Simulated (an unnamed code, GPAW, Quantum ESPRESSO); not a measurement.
# Monolayer H-WS2: surface electronic structure, part 7 of 7

Aim: the bands that angle-resolved photoemission would see on monolayer H-WS2, and the vacuum level.

From the literature, measured:
- Spin–orbit splitting, valence band splitting at K: 0.42 eV (k-resolved PEEM (microARPES), EDC fits; transferred single layer on hBN flake, annealed in UHV). “Imaging microscopic electronic contrasts at the interface of single-layer WS2 with oxide and boron nitride substrates”, 2019, arxiv:1903.10400.
- Band energy, valence band maximum at K above the local valence band maximum at Gamma: 0.2 eV (k-resolved PEEM (microARPES), EDC fits; transferred single layer; same offset found on SiO2, TiO2 and hBN; one value quoted for all three substrates (hBN, SiO2, TiO2); bands strongly broadened on the oxides). “Imaging microscopic electronic contrasts at the interface of single-layer WS2 with oxide and boron nitride substrates”, 2019, arxiv:1903.10400.
- Spin–orbit splitting, valence band maximum at K, twist angle 43 deg: 430 meV (nano-ARPES; CVD monolayer flake 2 transferred onto epitaxial graphene; 70 K; Transferred flake on graphene, tensile strain inferred from DFT comparison; splitting varies with twist angle). “Strain and Spin-Orbit Coupling Engineering in Twisted WS2/Graphene Heterobilayer”, 2021, pmc:8625993.

unnamed code, Quantum ESPRESSO 7.5 and GPAW 26.7.0; DFT, PBEsol, plane-wave PAW, default files, scalar-relativistic (the session's first sound run).

So far, gap on the k-mesh (eV): step 2 (bands by layer, PBEsol) 1.99; step 3 (with spin–orbit coupling, PBEsol spin-orbit) 1.64; step 4 (the same cell in Quantum ESPRESSO) 1.99; step 8 (GPAW, plane waves, PBEsol, GPAW) 1.99.

## (9) GPAW with atomic orbitals

This step: DFT, PBEsol, PAW datasets of GPAW, numerical atomic orbitals (LCAO), scalar-relativistic (GPAW 26.7.0).

An atomic-orbital basis pays off in large cells; this run shows what it costs in accuracy.

Contents of run.py:

```python
import json
import numpy as np
from ase import Atoms
from ase.parallel import paropen
from gpaw import GPAW, PW, FermiDirac, Mixer, MixerDif, setup_paths

setup_paths.insert(0, '.')
atoms = Atoms(['S', 'W', 'S'],
              cell=[[3.124153, 0.0, 0.0], [-1.562077, 2.705596, -0.0], [0.0, -0.0, 18.130357]],
              scaled_positions=[[-0.0, -0.0, 0.586399], [0.666667, 0.333333, 0.499633], [-0.0, -0.0, 0.412931]],
              pbc=(True, True, True))
params = dict(mode='lcao',
              xc='PBEsol',
              kpts={'size': (12, 12, 1), 'gamma': True},
              occupations=FermiDirac(0.02),
              nbands=-8,
              maxiter=200,
              txt='gs.txt',
              basis='dzp',
              h=0.2,
              mixer=Mixer(0.05, 8, 80))
atoms.calc = calc = GPAW(**params)
atoms.get_potential_energy()
ef = calc.get_fermi_level()
nk, ns = len(calc.get_ibz_k_points()), calc.get_number_of_spins()
out = dict(free=atoms.get_potential_energy(force_consistent=True), ef=ef, nel=calc.get_number_of_electrons(), cell=atoms.cell[:], frac=atoms.get_scaled_positions(wrap=False),
           eig=[[calc.get_eigenvalues(k, s) for k in range(nk)] for s in range(ns)], forces=atoms.get_forces(apply_constraint=False))
out['v'] = calc.get_electrostatic_potential().mean(axis=(0, 1))
out['site_potential'] = calc.get_atomic_electrostatic_potentials()
dos = calc.dos(shift_fermi_level=False)
e = ef + np.arange(-30, 12, 0.05)
out['e'], out['dos'] = e - ef, dos.raw_dos(e, width=0.12)
kpts = [[0.333333, 0.333333, 0.0], [0.316667, 0.316667, 0.0], [0.3, 0.3, 0.0], [0.283333, 0.283333, 0.0], ..., [0.35, 0.3, 0.0]]  # list cut here
bands = calc.fixed_density(kpts=kpts, symmetry='off', txt='bands.txt')
out['band_e'] = [[bands.get_eigenvalues(k, s) for k in range(len(kpts))] for s in range(ns)]
bands.write('bands.gpw', mode='all')
with paropen('out.json', 'w') as f:
    json.dump(out, f, default=lambda a: a.tolist())
```

On the command line:

```
gpaw-setup -f PBEsol S > setup.log
gpaw-setup -f PBEsol W > setup.log
OMP_NUM_THREADS=1 mpirun -n 8 gpaw python run.py > run.log
```

Numbers of over 12 decimals in the logs are rounded to 6 here.

The log of the run:

```text
__  _  _
 | _ |_)|_||  |
 |__||  | ||/\| - 26.7.0

units:  Angstrom and eV
cores:  8
OpenMP: True

Versions:

Paths:

Git-hashes:

OMP_NUM_THREADS: 1

Environment variables:
  GPAW_CPUPY:          False
  GPAW_DEBUG:          False
  GPAW_MPI_BACKEND:    cgpaw
  GPAW_MPI_OPTIONS:    None
  GPAW_NO_C_EXTENSION: False
  GPAW_NO_GPU_MPI:     False
  GPAW_TRACE:          False
  GPAW_USE_GPUS:       False

Input parameters:
  mode=LCAO(),
  basis={'default': 'dzp'},
  h=0.2,
  kpts=MonkhorstPack(size=(12, 12, 1), gamma=True),
  maxiter=200,
  mixer=Pulay(name='pulay', nmaxold=8, beta=0.05, weight=80, sigma=0.015, g_ss=None),
  nbands=-8,
  occupations=Occupations(name='fermi-dirac', width=0.02, fixmagmom=False),
  xc=XC(name='PBEsol')

       S

            W

       S

Atoms  # Å, Bohr magnetons
|   | symbol |        x |        y |         z |    initial magnetic moments |
|---|--------|----------|----------|-----------|-----------------------------|
| 0 |      S | 0.000000 | 0.000000 | 10.631623 | ( 0.0000,  0.0000,  0.0000) |
| 1 |      W | 1.562078 | 0.901864 |  9.058525 | ( 0.0000,  0.0000,  0.0000) |
| 2 |      S | 0.000000 | 0.000000 |  7.486586 | ( 0.0000,  0.0000,  0.0000) |

Unit cell  # Å
| periodic |         x |         y |         z |   lengths |     angles |
|----------|-----------|-----------|-----------|-----------|------------|
|      yes |  3.124153 |  0.000000 |  0.000000 |  3.124153 |  90.000000 |
|      yes | -1.562077 |  2.705596 | -0.000000 |  3.124153 |  90.000000 |
|      yes |  0.000000 | -0.000000 | 18.130357 | 18.130357 | 120.000007 |

Number of symmetries: 1
Symmetry operations  # r_c * U_cc + t_c -> r_c
|   | kind |            matrix            |
|---|------|------------------------------|
| 0 |  E   |  1, 0, 0,  0, 1, 0,  0, 0, 1 |

BZ-sampling:
  Number of BZ points: 144
  Number of IBZ points: 74

  Monkhorst-Pack size: [12, 12, 1]
  Monkhorst-Pack shift: [0.041667, 0.041667, 0.0]

K-points  # in reciprocal-cell coordinates
|     |                                coordinates |     weight |
|-----|--------------------------------------------|------------|
|   0 | ( -0.00000000,  -0.00000000,   0.00000000) | 0.00694444 |
|   1 | ( -0.00000000,   0.08333333,   0.00000000) | 0.01388889 |
|   2 | ( -0.00000000,   0.16666667,   0.00000000) | 0.01388889 |
|   3 | ( -0.00000000,   0.25000000,   0.00000000) | 0.01388889 |
|   4 | ( -0.00000000,   0.33333333,   0.00000000) | 0.01388889 |
|   5 | ( -0.00000000,   0.41666667,   0.00000000) | 0.01388889 |
|   6 | ( -0.00000000,   0.50000000,   0.00000000) | 0.00694444 |
|   7 | (  0.08333333,  -0.41666667,   0.00000000) | 0.01388889 |
|   8 | (  0.08333333,  -0.33333333,   0.00000000) | 0.01388889 |
|   9 | (  0.08333333,  -0.25000000,   0.00000000) | 0.01388889 |
| ... |                                            |            |
[...]
basis functions: 55
Spin-components: 1 (collinear spins)
Bands:           21
Projectors:      16
Spin-degeneracy: 2
Datatype:        <class 'complex'>

  Storage: CPU
  Wave functions: 1_367_520 bytes (170_940 per core)

Parallelization:
  kpt:    8
  domain: 1
  band:   1

Density:
  Valence electrons: 26.0
  Components: 1
  Grid points: [12 12 92]
  Charge: 0.0  # |e|

Potential:
  Grid points: [12 12 92]

species:
  S:
    name:    Sulfur
    Z:       16.0
    valence: 6
    core:    10
    charge:  0.0  # [|e|]
    compensation charges:
      type: gauss
      rc: 0.24  # [Å]
      lmax: 2
    cutoffs:
      filter: 1.77  # [Å]
      core: 1.66  # [Å]
    projectors
    | kind |    occ | energy [eV] | rcut [Å] |
    |------|--------|-------------|----------|
    |   3s |  2.000 |     -17.192 |    0.974 |
    |   3p |  4.000 |      -6.978 |    0.979 |
    |    s |        |      10.020 |    0.974 |
    |    p |        |      20.234 |    0.979 |
    |    d |        |       0.000 |    0.900 |

    LCAO basis set for S:
      Name: dzp
      File: S.dzp.basis.gz
      Number of radial functions: 5
      Number of spherical harmonics: 13
        l=0, rc=5.5156 Bohr: 3s-sz confined orbital
        l=1, rc=6.9375 Bohr: 3p-sz confined orbital
        l=0, rc=3.0469 Bohr: 3s-dz split-valence wave
        l=1, rc=3.9375 Bohr: 3p-dz split-valence wave
        l=2, rc=6.9375 Bohr: d-type Gaussian polarization
      Number of RI-basis functions 0

  W:
    name:    Tungsten
    Z:       74.0
    valence: 14
    core:    60
    charge:  0.0  # [|e|]
    compensation charges:
      type: gauss
      rc: 0.40  # [Å]
      lmax: 2
    cutoffs:
      filter: 2.36  # [Å]
      core: 3.02  # [Å]
    projectors
    | kind |    occ | energy [eV] | rcut [Å] |
    |------|--------|-------------|----------|
    |   5s |  2.000 |     -78.864 |    1.344 |
    |   6s |  2.000 |      -5.730 |    1.344 |
    |   5p |  6.000 |     -43.252 |    1.355 |
    |   6p |  0.000 |      -1.338 |    1.355 |
    |   5d |  4.000 |      -4.526 |    1.228 |
    |    d |        |      22.686 |    1.228 |

    LCAO basis set for W:
      Name: dzp
      File: W.dzp.basis.gz
      Number of radial functions: 11
      Number of spherical harmonics: 29
        l=0, rc=3.3438 Bohr: 5s-sz confined orbital
        l=0, rc=8.9844 Bohr: 6s-sz confined orbital
[...]
Spin-degeneracy: 2
Datatype:        <class 'complex'>

  Storage: CPU
  Wave functions: 1_367_520 bytes (170_940 per core)

Parallelization:
  kpt:    8
  domain: 1
  band:   1

Density:
  Valence electrons: 26.0
  Components: 1
  Grid points: [12 12 92]
  Charge: 0.0  # |e|

Potential:
  Grid points: [12 12 92]

species:
  S:
    name:    Sulfur
    Z:       16.0
    valence: 6
    core:    10
    charge:  0.0  # [|e|]
    compensation charges:
      type: gauss
      rc: 0.24  # [Å]
      lmax: 2
    cutoffs:
      filter: 1.77  # [Å]
      core: 1.66  # [Å]
    projectors
    | kind |    occ | energy [eV] | rcut [Å] |
    |------|--------|-------------|----------|
    |   3s |  2.000 |     -17.192 |    0.974 |
    |   3p |  4.000 |      -6.978 |    0.979 |
    |    s |        |      10.020 |    0.974 |
    |    p |        |      20.234 |    0.979 |
    |    d |        |       0.000 |    0.900 |

    LCAO basis set for S:
      Name: dzp
      File: S.dzp.basis.gz
      Number of radial functions: 5
      Number of spherical harmonics: 13
        l=0, rc=5.5156 Bohr: 3s-sz confined orbital
        l=1, rc=6.9375 Bohr: 3p-sz confined orbital
        l=0, rc=3.0469 Bohr: 3s-dz split-valence wave
        l=1, rc=3.9375 Bohr: 3p-dz split-valence wave
        l=2, rc=6.9375 Bohr: d-type Gaussian polarization
      Number of RI-basis functions 0

  W:
    name:    Tungsten
    Z:       74.0
    valence: 14
    core:    60
    charge:  0.0  # [|e|]
    compensation charges:
      type: gauss
      rc: 0.40  # [Å]
      lmax: 2
    cutoffs:
      filter: 2.36  # [Å]
      core: 3.02  # [Å]
    projectors
    | kind |    occ | energy [eV] | rcut [Å] |
    |------|--------|-------------|----------|
    |   5s |  2.000 |     -78.864 |    1.344 |
    |   6s |  2.000 |      -5.730 |    1.344 |
    |   5p |  6.000 |     -43.252 |    1.355 |
    |   6p |  0.000 |      -1.338 |    1.355 |
    |   5d |  4.000 |      -4.526 |    1.228 |
    |    d |        |      22.686 |    1.228 |

    LCAO basis set for W:
      Name: dzp
      File: W.dzp.basis.gz
      Number of radial functions: 11
      Number of spherical harmonics: 29
        l=0, rc=3.3438 Bohr: 5s-sz confined orbital
        l=0, rc=8.9844 Bohr: 6s-sz confined orbital
        l=1, rc=4.0156 Bohr: 5p-sz confined orbital
        l=1, rc=12.9219 Bohr: 6p-sz confined orbital
        l=2, rc=7.1562 Bohr: 5d-sz confined orbital
        l=0, rc=2.1562 Bohr: 5s-dz split-valence wave
        l=0, rc=5.3906 Bohr: 6s-dz split-valence wave
        l=1, rc=2.5625 Bohr: 5p-dz split-valence wave
        l=1, rc=7.9844 Bohr: 6p-dz split-valence wave
        l=2, rc=4.1719 Bohr: 5d-dz split-valence wave
        l=1, rc=8.9844 Bohr: p-type Gaussian polarization
      Number of RI-basis functions 0

Reference energy: -460323.169833  # eV

eigensolver:
  <gpaw.new.lcao.eigensolver.LCAOEigensolver object at 0x14f996d3e210>
density mixing:
  Pulay-Mixer
  Linear mixing parameters: 0.05
  Old densities: 8
  Fourier metric: weight=80, sigma=0.015

occupation numbers:
  Fermi-Dirac:
    width: 0.0200  # eV

FastPoissonSolver using
    Stencil: 8*3+1=25 point O(h^6) finite-difference Laplacian
    FFT axes: [np.int64(0), np.int64(1), np.int64(2)]
    FST axes: []

xc functional:
  name: PBEsol with 2 nearest neighbor stencil
interpolation: tri-quintic # 5. degree polynomial

convergence criteria:
- Maximum [total energy] change in last 3 cyles: 0.0005 eV / valence electron
- Maximum integral of absolute [dens]ity change: 0.0001 electrons / valence electron
- Maximum integral of absolute [eigenst]ate change: 4e-08 eV^2 / valence electron
maximum number of iterations: 200

SCF iterations
|iter     |      energy | eigst |  dens |
|---------|-------------|-------|-------|
|iter:   1|  -22.774192 |      c|       |
|iter:   2|  -22.748991 |      c| -1.28 |
|iter:   3|  -22.629847 |      c| -1.31 |
|iter:   4|  -22.625203 |      c| -1.72 |
|iter:   5|  -22.758587 |      c| -1.99 |
|iter:   6|  -22.635982 |      c| -1.56 |
|iter:   7|  -22.629504 |      c| -2.08 |
|iter:   8|  -22.623621c|      c| -2.23 |
|iter:   9|  -22.623089c|      c| -2.75 |
|iter:  10|  -22.623032c|      c| -3.22 |
|iter:  11|  -22.623022c|      c| -3.65 |
|iter:  12|  -22.623022c|      c| -4.44c|

Converged in 12 steps
Energy contributions relative to reference atoms: (reference = -460323.169833)

Energy contributions:
  Kinetic:          31.300588
  Coulomb:         -31.332434
  Zero:              0.371833
  External:          0.000000
  Xc:              -22.963009
  Entropy:           0.000000
  Spinorbit:         0.000000
  ----------------------------
  Free energy:     -22.623022
  Extrapolated:    -22.623022

dipole moment: (-6.659597, -19.302708, 0.000038)  # |e|*Ang

Fermi level: 0.306
Eigenvalues  # (at kpt = [-0.000, -0.000, 0.000])
| band index |      eig [eV] | occ [0-2] |
|------------|---------------|-----------|
|          0 |       -74.590 |     2.000 |
|        ... |               |           |
|          5 |       -14.239 |     2.000 |
|          6 |        -7.544 |     2.000 |
|          7 |        -3.813 |     2.000 |
|          8 |        -3.813 |     2.000 |
|          9 |        -3.142 |     2.000 |
|         10 |        -2.451 |     2.000 |
|         11 |        -2.450 |     2.000 |
|         12 |        -1.051 |     2.000 |
|         13 |         2.292 |     0.000 |
|         14 |         2.295 |     0.000 |
|         15 |         2.338 |     0.000 |
|         16 |         2.341 |     0.000 |
|         17 |         5.298 |     0.000 |
|         18 |         6.611 |     0.000 |
|         19 |         8.330 |     0.000 |
|         20 |        10.347 |     0.000 |

Gap: 2.034 eV
Transition (v -> c):
  (s=0, k=52, n=12, [0.33, 0.33, 0.00]) -> (s=0, k=46, n=13, [0.33, -0.17, 0.00])
Direct/indirect transitions are different
Direct gap: 2.094 eV
Transition at: (s=0, k=52, n=12, [0.33, 0.33, 0.00])

Forces  # eV/Ang
|        x |        y |        z |
|----------|----------|----------|
| -0.00087 |  0.00050 |  0.40268 |  # S    0
|  0.00185 | -0.00107 |  0.01367 |  # W    1
| -0.00087 |  0.00050 | -0.45449 |  # S    2

```

This step gave:

```
free energy                                                         : -22.62 eV
Fermi energy                                                        : 0.3064 eV
gap on the k-mesh                                                   : 2.034 eV
ionisation potential, upper face                                    : 5.727 eV
upper vacuum level less the lowest empty level (Kohn–Sham affinity) : 3.693 eV
ionisation potential, lower face                                    : 5.727 eV
```

A(k,E), total over k along the path and E. Zero: valence-band maximum.

Ten even steps from '0' (0.06 eV⁻¹) to '9' (5.35 eV⁻¹), each cell a mean:
```
124431000221212211221012223321
211234432369997433111343321012
001110234531113443344211112100
221122222100000122210000000122
000001100000000000000000000000
000000000000000000000000000000
000000000000000000000000000000
000000000000000000000000000000
221000000122222100000000000122
001211122110001121000001122100
000012332211111111222444200000
000022211134553223344211200000
012210121222222223332222232100
221002114433233333100111122222
000120022345554310221000001100
333311222220002221001222222433
333322222100000122100000011123
222224221000000012332222222222
210022210000000000123211110012
111211110000000000000222221001
344322122000000012221000012343
111000000221012210002100012211
```
Columns: k along the path (Å⁻¹) from 0 to 3.17; rows upwards: E (eV) from -6.47 to 3.85.

Peaks of A(k,E) at the labelled points: for each region the eleven nearest the zero at most, each over 6 % of that point's highest, and the highest may be left out; weight and spread sum the levels within three half widths or 0.3 eV, so near peaks share levels. Peaks of the spectral function, the first 40 of 62 rows:

```tsv
point	weight on	E (eV)	A (1/eV)	weight near the peak	rms spread of levels (eV)
K	total	-6.05	2.355	1	0
K	total	-5.57	2.402	1	0
K	total	-4.69	2.335	1	0
K	total	-3.97	2.399	1	0
K	total	-3.39	2.363	1	0
K	total	-2.45	2.222	1	0
K	total	0.01	2.159	1	0
K	total	2.09	2.178	1	0
K	total	3.37	2.231	1	0
K	top	-6.05	0.625	0.259	0
K	top	-5.57	0.756	0.32	0
K	top	-4.69	0.682	0.291	0
K	top	-3.97	0.708	0.288	0
K	top	-3.39	0.934	0.407	0
K	top	-2.45	0.72	0.324	0
K	top	0.01	0.307	0.14	0
K	top	2.09	0.136	0.057	0
K	top	3.37	0.673	0.31	0
K	middle	-6.05	0.362	0.16	0
K	middle	-5.57	0.192	0.067	0
K	middle	-4.69	0.443	0.191	0
K	middle	-3.97	0.677	0.306	0
K	middle	-2.45	0.331	0.148	0
K	middle	0.01	1.303	0.609	0
K	middle	2.09	1.369	0.637	0
K	middle	3.37	0.562	0.239	0
Γ	total	-2.89	4.411	2	0
Γ	total	-2.21	2.528	1	0
Γ	total	-1.53	4.425	2	0
Γ	total	-0.13	2.212	1	0
Γ	total	3.25	8.274	4	0.023
Γ	top	-2.89	0.627	0.272	0
Γ	top	-2.21	0.776	0.33	0
Γ	top	-1.53	1.023	0.46	0
Γ	top	-0.13	0.543	0.246	0
Γ	top	3.23	2.706	1.308	0.023
Γ	middle	-2.89	2.161	1.008	0
Γ	middle	-2.23	0.308	0.075	0
Γ	middle	-1.53	0.951	0.429	0
Γ	middle	-0.13	0.472	0.212	0
```

From the valence-band maximum. The planar mean, electrostatic potential by z:

```tsv
z (Å)	planar mean, electrostatic potential (eV)
0	5.73
1	5.73
2	5.73
3	5.73
4	5.73
5	5.72
6	5.32
7	-4.90
8	-7.91
9	-24.1
10	-6.77
11	-8.86
12	5.10
13	5.72
14	5.73
15	5.73
16	5.73
17	5.73
18	5.73
```

The DOS has structure finer than the step of the table below, so its rows give means over 1 eV, whole bins alone (the curve runs from -16.3 to 7.93 eV). Peaks (eV: height): -12.5: 4.34, -5.9: 3.26, -4.5: 4.99, -3.6: 4.41, -2.0: 4.32, 3.0: 4.85, 3.5: 5.09.

Table of DOS by E, zero at the valence-band maximum; means over each step:

```tsv
E (eV)	DOS (states/eV/cell)
-15	0.238
-14	0.538
-13	2.47
-12	0.755
-11	0
-10	0
-9	0
-8	0
-7	0.276
-6	2.12
-5	1.68
-4	2.58
-3	1.93
-2	2.75
-1	2.16
0	0.517
1	0
2	0.946
3	3.45
4	2.02
5	1.37
6	0.605
7	0.942
```

Levels are drawn here with a half width of 0.15 eV, so heights of A(k,E) don't compare between steps with other widths.

## (10) Cross-check between programs

Same cell, functional and SCF mesh; potentials, basis and cutoffs are each program's own. Levels count from each run's own zero. The LCAO run uses a double-zeta polarised basis, which isn't converged: its levels can miss those of plane waves by tenths of an eV or more, filled ones included.

```tsv
quantity	unnamed code	QE	GPAW	GPAW LCAO
ionisation potential, upper face (eV)	5.71	5.71	5.72	5.73
level at K (eV)	-2.46	-2.46	-2.45	-2.46
level at K (eV)	0.00	0.00	0.00	0.00
level at K (eV)	2.03	2.03	2.03	2.09
level at K (eV)	3.25	3.25	3.26	3.37
level at Γ (eV)	-2.82	-2.83	-2.82	-2.89
level at Γ (eV)	-2.26	-2.27	-2.26	-2.22
level at Γ (eV)	-1.52	-1.52	-1.51	-1.53
level at Γ (eV)	-0.21	-0.21	-0.21	-0.13
level at M (eV)	-2.23	-2.24	-2.23	-2.23
level at M (eV)	-1.13	-1.13	-1.13	-1.15
level at M (eV)	-0.98	-0.98	-0.98	-0.99
level at M (eV)	3.10	3.10	3.10	3.08
```

## (11) Outcome

```json
{"ionisation potential": "5.71 eV", "electron affinity (Kohn–Sham)": "3.72 eV"}
```

In words: The valence top of monolayer H-WS2 lies 5.71 eV below the vacuum and the lowest empty level 3.72 eV without spin–orbit coupling (5.50 and 3.86 eV with it). The gap on the path is indirect, from K to a point between K and Γ; with spin–orbit coupling it is indirect, from K to a point between K and Γ, 1.64 eV. At 21.2 eV the valence spectrum has its highest listed peaks within 10.8 eV at 0.8 eV (W 5d), 2.1 eV (W 5d), 3.5 eV (W 5d), 4.4 eV (W 5d) and 5.7 eV (W 5d). At 1486.7 eV the valence spectrum has its highest listed peaks within 13 eV at 0.8 eV (W 5d), 2.1 eV (W 5d), 3.5 eV (W 5d), 4.4 eV (W 5d) and 12.6 eV (S 3s). The shell named is the one with most of the intensity, cross sections included, not always the one with most states there. With spin-orbit coupling on, the ionisation potential moves from 5.71 to 5.50 eV. The plane-wave programs agree on the ionisation potential, upper face to 0.01 eV. Over the 12 levels in this table, those of QE differ from the unnamed code's by 0.004 eV on average and 0.009 eV at most, matching each to the nearest level within 0.3 eV. Over the 12 levels in this table, those of GPAW differ from the unnamed code's by 0.004 eV on average and 0.012 eV at most, matching each to the nearest level within 0.3 eV. Over the 12 levels in this table, those of GPAW LCAO differ from the unnamed code's by 0.038 eV on average and 0.116 eV at most, matching each to the nearest level within 0.3 eV. Against experiment, the spin–orbit splitting of the valence top at K is 0.41 eV here and 0.42 eV measured (“Imaging microscopic electronic contrasts at the interface of single-layer WS2 with oxide and boron nitride substrates”, 2019, arxiv:1903.10400), alike to 0.05 eV. Against experiment, the valence top at K less that at Γ, with spin–orbit coupling, is 0.39 eV here and 0.20 eV measured (“Imaging microscopic electronic contrasts at the interface of single-layer WS2 with oxide and boron nitride substrates”, 2019, arxiv:1903.10400), 0.19 eV higher in the calculation. The measured sheets lay on substrates, which the free-standing cell leaves out. The in-plane lattice is the parent's, not this functional's own, and band edges are sensitive to such strain. The affinity uses the Kohn–Sham gap, which is too small, so the true affinity is lower and the true ionisation potential usually higher.

[Logs are printed without paths, hosts, clocks, repeated set-up lines and the standing remarks that a program may print on its own settings, such as how far it seeks lower states.]

[Hosts, paths, dates, database ids (printed as entryN), source tags and the programs' standing remarks are cut or masked in the printed files.]

[Maps of the electrostatic potential energy from the unnamed code leave out the sawtooth potential of an applied field or a dipole correction, so their vacuum need not be flat; work functions include it.]
